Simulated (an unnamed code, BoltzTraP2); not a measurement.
**CdS (Greenockite): gap and masses at several levels of theory**

Aim: how much do the gap and the masses of CdS (Greenockite) depend on the level of theory, and what does each level cost?

Program: the unnamed code. Level of theory: DFT PBEsol, scalar-relativistic, plane waves, PAW, in the first sound run; inputs show where later runs differ. Results are calculated unless marked as measured.

This is a report of a sequence of runs, with most program output left out.

The database entry behind the starting cell differs from later determinations by our own check (about 0.35 % long), so it need not match the best structure at ambient conditions.

## Step 1: The starting structure

It takes space group P6_3mc (No. 186, hexagonal). Conventional cell: a = 4.150 Å, b = 4.150 Å, c = 6.737 Å, α = 90.00°, β = 90.00°, γ = 120.00°. Cd has 4 S at 2.53 to 2.54 Å nearest. Nearest to S lie 4 Cd at 2.53 to 2.54 Å. Farther neighbours and most contacts between anions are not listed.

## Step 2: The cell as tabulated

The cell keeps its given size, so that the results do not carry the functional's error in volume. The ions relax in it.

input.yaml reads:

```yaml
crystal:
  lattice:
    - [4.15, 0.0, 0.0]
    - [-2.075, 3.594005, 0.0]
    - [0.0, 0.0, 6.737]
  atoms:
    - { symbol: Cd, position: [0.333333, 0.666667, 0.0] }
    - { symbol: Cd, position: [0.666667, 0.333333, 0.5] }
    - { symbol: S, position: [0.333333, 0.666667, 0.375] }
    - { symbol: S, position: [0.666667, 0.333333, 0.875] }
kpoints:
  mp_grid: { grid: [9, 9, 4] }
hamiltonian:
  xc: pbesol
scf:
  occupations: { method: gaussian, width: 0.02 }
output:
  forces: true
  stress: true
  eigenvalues: true
  populations: true
relax:
  adjacent_minimum: "off"
  f_tol: 0.001
  max_steps: 60
```

Run with:

```console
$ dft run input.yaml --threads 4 --pin off --max-ram 9216MiB --backend cpu --events-out ev --progress --plain --runs-dir out
```

The job ended after 13 s (4 threads of Intel Xeon Platinum 8259CL at 2.50GHz (Skylake/Cascade Lake), shared host; peak memory 0.5 GiB).

The steps of the relaxation:

```
step  energy less that of the first step (eV)  largest force component (eV/Å)
   1                                   0.0000                          0.0656
   2                                  -0.0007                          0.0277
   3                                  -0.0009                          0.0006
   4                                  -0.0009                          0.0006
```

Forces are held to the 12 operations that the run works with; a distortion that breaks them can't arise in this run.

This step gave:

```
free energy                         : -18140.4478 eV
pressure                            : -0.9823 GPa
energy per atom                     : -4535.1119 eV
volume per atom                     : 25.12 Å³
VBM k                               : 0, 0, 0
CBM k                               : 0, 0, 0
gap on the ground-state mesh        : 1.060 eV
direct gap on the ground-state mesh : 1.060 eV
```

The relaxation ends 0.2 meV an atom lower, with a largest force component of 6.4e-4 eV/Å.

## Step 3: Curvature at the band edges

Central differences along 13 directions give the curvature at each extremum. Two step lengths are used, which the caption names.

input.yaml reads:

```yaml
crystal:
  lattice:
    - [4.1499997542, 0.0, 0.0]
    - [-2.0749998771, 3.5940052129, 0.0]
    - [0.0, 0.0, 6.737]
  atoms:
    - { symbol: Cd, position: [0.3333333333, 0.6666666667, -0.0010371556] }
    - { symbol: Cd, position: [0.6666666667, 0.3333333333, 0.4989628444] }
    - { symbol: S, position: [0.3333333333, 0.6666666667, 0.3760371556] }
    - { symbol: S, position: [0.6666666667, 0.3333333333, 0.8760371556] }
kpoints:
  mp_grid: { grid: [9, 9, 4] }
hamiltonian:
  xc: pbesol
scf:
  occupations: { method: gaussian, width: 0.01 }
  n_extra_bands: 10
output:
  eigenvalues: true
  eigenstates:
    kpoints:
      - [0.0, 0.0, 0.0]
      - [0.005283944, -0.002641972, 0.0]
      - [0.0, 0.00457603, 0.0]
      - [0.0, 0.0, 0.008577815]
      - [0.003736312, 0.001367585, 0.0]
      - [0.003736312, -0.005103898, 0.0]
      - [0.003736312, -0.001868156, 0.006065431]
      - [0.003736312, -0.001868156, -0.006065431]
      [... 98 more points cut here ...]
checkpoint:
  read: start.run
  write: ck
  compress: false
  write_wavefunctions: false
  write_every: 100000
```

Wall time 7.7 s (4 threads); peak memory 0.54 GiB; 29 s of CPU time.

Numbers from this step:

* energy per atom: -4535.1120 eV
* gap: 1.060 eV
* least direct gap at the extrema: 1.060 eV

Principal masses from central differences at 0.008 and 0.03 1/Å; none where several bands meet, where no mass tensor could be fitted or where the gap at the point is too small for a parabola. Band extrema:

```
      band  point  k1  k2  k3  valleys in the zone  degeneracy  E - E_VBM (eV)  direct gap there (eV)  m1 (m_e)  m2 (m_e)  m3 (m_e)  DOS mass of one valley (m_e)  conductivity mass (m_e)  non-parabolicity (1/eV)
conduction      Γ   0   0   0                    1           1            1.06                   1.06     0.111     0.119     0.119                         0.116                    0.116                     0.89
   valence      Γ   0   0   0                    1           2               0                   1.06         -         -         -                             -                        -                        -
```

The refined gap is 1.060 eV, within a few meV of the value on the ground-state mesh.

## Step 4: Ground state, LDA

This step: DFT LDA, scalar-relativistic, plane waves, PAW (unnamed code).

input.yaml, the sections that differ from step 3:

```yaml
hamiltonian:
  xc: lda
scf:
  occupations: { method: gaussian, width: 0.01 }
output:
  forces: true
  stress: true
  eigenvalues: true
  populations: true
# crystal, kpoints: as in step 3
# checkpoint: removed
```

Run time: 2.8 s. Hardware: 4 threads; peak memory 0.47 GiB.

This step gave:

- free energy: -17977.2419 eV
- pressure: -3.123 GPa
- energy per atom: -4494.3105 eV
- gap on the ground-state mesh: 0.9159 eV
- direct gap on the ground-state mesh: 0.9159 eV

For the gap on the ground-state mesh, step 3 gave 1.06 eV; this run, with LDA and other band count, gives 0.916 eV.

## Step 5: Effective masses, LDA

The geometry of step 3 again, with the functional changed.

input.yaml, the sections that differ from step 4:

```yaml
scf:
  occupations: { method: gaussian, width: 0.01 }
  n_extra_bands: 10
output:
  eigenvalues: true
  eigenstates:
    kpoints:
      - [0.0, 0.0, 0.0]
      - [0.005283944, -0.002641972, 0.0]
      - [0.0, 0.00457603, 0.0]
      - [0.0, 0.0, 0.008577815]
      - [0.003736312, 0.001367585, 0.0]
      - [0.003736312, -0.005103898, 0.0]
      - [0.003736312, -0.001868156, 0.006065431]
      - [0.003736312, -0.001868156, -0.006065431]
      [... 98 more points cut here ...]
checkpoint:
  read: start.run
  write: ck
  compress: false
  write_wavefunctions: false
  write_every: 100000
# crystal, kpoints, hamiltonian: as in step 4
```

Total energies of two functionals don't compare.

It took 7.4 s on 4 threads; peak memory 0.55 GiB; 28 s of CPU time.

Numbers from this step:

```yaml
gap: 0.9159 eV
least_direct_gap_at_the_extrema: 0.9159 eV
```

Principal masses from central differences at 0.008 and 0.03 1/Å; none where several bands meet, where no mass tensor could be fitted or where the gap at the point is too small for a parabola. Band extrema:

```
      band  point  k1  k2  k3  valleys in the zone  degeneracy  E - E_VBM (eV)  direct gap there (eV)  m1 (m_e)  m2 (m_e)  m3 (m_e)  DOS mass of one valley (m_e)  conductivity mass (m_e)  non-parabolicity (1/eV)
conduction      Γ   0   0   0                    1           1          0.9159                 0.9159    0.0988     0.104     0.104                         0.103                    0.103                        1
   valence      Γ   0   0   0                    1           2               0                 0.9159         -         -         -                             -                        -                        -
```

The gap goes from 1.06 eV at the first level to 0.92 eV.

## Step 6: Ground state, PBE

The same cell under PBE, so that only the level of theory changes.

This step: DFT PBE, scalar-relativistic, plane waves, PAW (unnamed code).

input.yaml, the sections that differ from step 5:

```yaml
hamiltonian:
  xc: pbe
scf:
  occupations: { method: gaussian, width: 0.01 }
output:
  forces: true
  stress: true
  eigenvalues: true
  populations: true
# crystal, kpoints: as in step 5
# checkpoint: removed
```

Run time: 2.8 s. Hardware: 4 threads; peak memory 0.48 GiB; 10 s of CPU time.

Numbers from this step:

| Item | Value |
| --- | --- |
| free energy | -18315.6394 eV |
| pressure | 2.068 GPa |
| energy per atom | -4578.9098 eV |
| gap on the ground-state mesh | 1.200 eV |
| direct gap on the ground-state mesh | 1.200 eV |

Against step 4 (now PBE), the gap on the ground-state mesh goes from 0.916 to 1.20 eV.

## Step 7: Effective masses, PBE

Against step 5, at the same geometry, the functional changes.

input.yaml, the sections that differ from step 6:

```yaml
scf:
  occupations: { method: gaussian, width: 0.01 }
  n_extra_bands: 10
output:
  eigenvalues: true
  eigenstates:
    kpoints:
      - [0.0, 0.0, 0.0]
      - [0.005283944, -0.002641972, 0.0]
      - [0.0, 0.00457603, 0.0]
      - [0.0, 0.0, 0.008577815]
      - [0.003736312, 0.001367585, 0.0]
      - [0.003736312, -0.005103898, 0.0]
      - [0.003736312, -0.001868156, 0.006065431]
      - [0.003736312, -0.001868156, -0.006065431]
      [... 98 more points cut here ...]
checkpoint:
  read: start.run
  write: ck
  compress: false
  write_wavefunctions: false
  write_every: 100000
# crystal, kpoints, hamiltonian: as in step 6
```

It took 7.6 s on 4 threads; peak memory 0.55 GiB; 29 s of CPU time.

This step gave:

```yaml
energy_per_atom: -4578.9099 eV
gap: 1.200 eV
least_direct_gap_at_the_extrema: 1.200 eV
```

Principal masses from central differences at 0.008 and 0.03 1/Å; none where several bands meet, where no mass tensor could be fitted or where the gap at the point is too small for a parabola. Band extrema:

```
      band  point  k1  k2  k3  valleys in the zone  degeneracy  E - E_VBM (eV)  direct gap there (eV)  m1 (m_e)  m2 (m_e)  m3 (m_e)  DOS mass of one valley (m_e)  conductivity mass (m_e)  non-parabolicity (1/eV)
conduction      Γ   0   0   0                    1           1             1.2                    1.2     0.124     0.132     0.132                         0.129                    0.129                        -
   valence      Γ   0   0   0                    1           2               0                    1.2         -         -         -                             -                        -                        -
```

The gap goes from 1.06 eV at the first level to 1.20 eV.

## Step 8: Self-consistent run, r2SCAN

The same cell under r2SCAN, with the cutoff that its files recommend.

This step: DFT r2SCAN, scalar-relativistic, plane waves, PAW (unnamed code).

input.yaml, the sections that differ from step 7:

```yaml
hamiltonian:
  xc: r2scan
scf:
  occupations: { method: gaussian, width: 0.01 }
output:
  forces: true
  stress: true
  eigenvalues: true
  populations: true
# crystal, kpoints: as in step 7
# checkpoint: removed
```

It took 6.5 s on 4 threads; peak memory 0.67 GiB; 24 s of CPU time.

This step gave:

```
free energy                         : -18351.2294 eV
pressure                            : 0.6814 GPa
energy per atom                     : -4587.8074 eV
gap on the ground-state mesh        : 1.662 eV
direct gap on the ground-state mesh : 1.662 eV
```

Against step 6 (now r2SCAN and cutoff 500 eV), the gap on the ground-state mesh goes from 1.20 to 1.66 eV and the pressure goes from 2.07 GPa to 0.681 GPa. The first move goes the expected way: in the generalised Kohn-Sham scheme the meta-GGA's τ-dependent potential widens gaps.

## Step 9: Curvature at the band edges, r2SCAN

The geometry of step 7 again, with the functional and the cutoff changed.

input.yaml, the sections that differ from step 8:

```yaml
scf:
  occupations: { method: gaussian, width: 0.01 }
  n_extra_bands: 10
output:
  eigenvalues: true
  eigenstates:
    kpoints:
      - [0.0, 0.0, 0.0]
      - [0.005283944, -0.002641972, 0.0]
      - [0.0, 0.00457603, 0.0]
      - [0.0, 0.0, 0.008577815]
      - [0.003736312, 0.001367585, 0.0]
      - [0.003736312, -0.005103898, 0.0]
      - [0.003736312, -0.001868156, 0.006065431]
      - [0.003736312, -0.001868156, -0.006065431]
      [... 98 more points cut here ...]
checkpoint:
  read: start.run
  write: ck
  compress: false
  write_wavefunctions: false
  write_every: 100000
# crystal, kpoints, hamiltonian: as in step 8
```

The cutoff isn't typed and follows the default for these files.

The job ended after 14 s (4 threads; peak memory 0.74 GiB; 53 s of CPU time).

Numbers from this step:

```yaml
gap: 1.661 eV
least_direct_gap_at_the_extrema: 1.661 eV
```

Principal masses from central differences at 0.008 and 0.03 1/Å; none where several bands meet, where no mass tensor could be fitted or where the gap at the point is too small for a parabola. Band extrema:

```
      band  point  k1  k2  k3  valleys in the zone  degeneracy  E - E_VBM (eV)  direct gap there (eV)  m1 (m_e)  m2 (m_e)  m3 (m_e)  DOS mass of one valley (m_e)  conductivity mass (m_e)  non-parabolicity (1/eV)
conduction      Γ   0   0   0                    1           1           1.661                  1.661      0.15     0.161     0.161                         0.158                    0.158                        -
   valence      Γ   0   0   0                    1           2               0                  1.661         -         -         -                             -                        -                        -
```

The gap goes from 1.06 eV at the first level to 1.66 eV.

## Step 10: Ground state, PBEsol with spin–orbit coupling

This step: DFT PBEsol, spin-orbit coupling, plane waves, PAW (unnamed code).

input.yaml, the sections that differ from step 9:

```yaml
hamiltonian:
  xc: pbesol
  pseudopotentials: { kind: paw_fr }
scf:
  occupations: { method: gaussian, width: 0.01 }
output:
  forces: true
  stress: true
  eigenvalues: true
  populations: true
magnetization:
  noncollinear: true
  spin_orbit: true
# crystal, kpoints: as in step 9
# checkpoint: removed
```

Wall time 13 s (4 threads); peak memory 1 GiB; 48 s of CPU time.

Numbers from this step:

| Item | Value |
| --- | --- |
| free energy | -18145.7419 eV |
| pressure | -1.042 GPa |
| energy per atom | -4536.4355 eV |
| gap on the ground-state mesh | 1.046 eV |
| direct gap on the ground-state mesh | 1.046 eV |

For the gap on the ground-state mesh, step 4 gave 0.916 eV; this run, with PBEsol spin-orbit, gives 1.05 eV.

## Step 11: Effective masses, PBEsol with spin–orbit coupling

input.yaml, the sections that differ from step 10:

```yaml
scf:
  occupations: { method: gaussian, width: 0.01 }
  n_extra_bands: 20
output:
  eigenvalues: true
  eigenstates:
    kpoints:
      - [0.0, 0.0, 0.0]
      - [0.005283944, -0.002641972, 0.0]
      - [0.0, 0.00457603, 0.0]
      - [0.0, 0.0, 0.008577815]
      - [0.003736312, 0.001367585, 0.0]
      - [0.003736312, -0.005103898, 0.0]
      - [0.003736312, -0.001868156, 0.006065431]
      - [0.003736312, -0.001868156, -0.006065431]
      [... 98 more points cut here ...]
checkpoint:
  read: start.run
  write: ck
  compress: false
  write_wavefunctions: false
  write_every: 100000
# crystal, kpoints, hamiltonian, magnetization: as in step 10
```

It took 49 s on 4 threads; peak memory 1.2 GiB; 3.2 min of CPU time.

This step gave:

- free energy: -18145.7420 eV
- gap: 1.046 eV
- valence splittings: 0.014, 0.0664 eV below the top, at the valence-band maximum
- least direct gap at the extrema: 1.046 eV

(Continued in part 2 of 2.)

[Launcher and loader lines and one remark on files are left out of these logs.]

[Logs are printed without paths, hosts, clocks, repeated set-up lines and the standing remarks that a program may print on its own settings, such as how far it seeks lower states.]

[Hosts, paths, dates, database ids (printed as entryN), source tags and the programs' standing remarks are cut or masked in the printed files.]
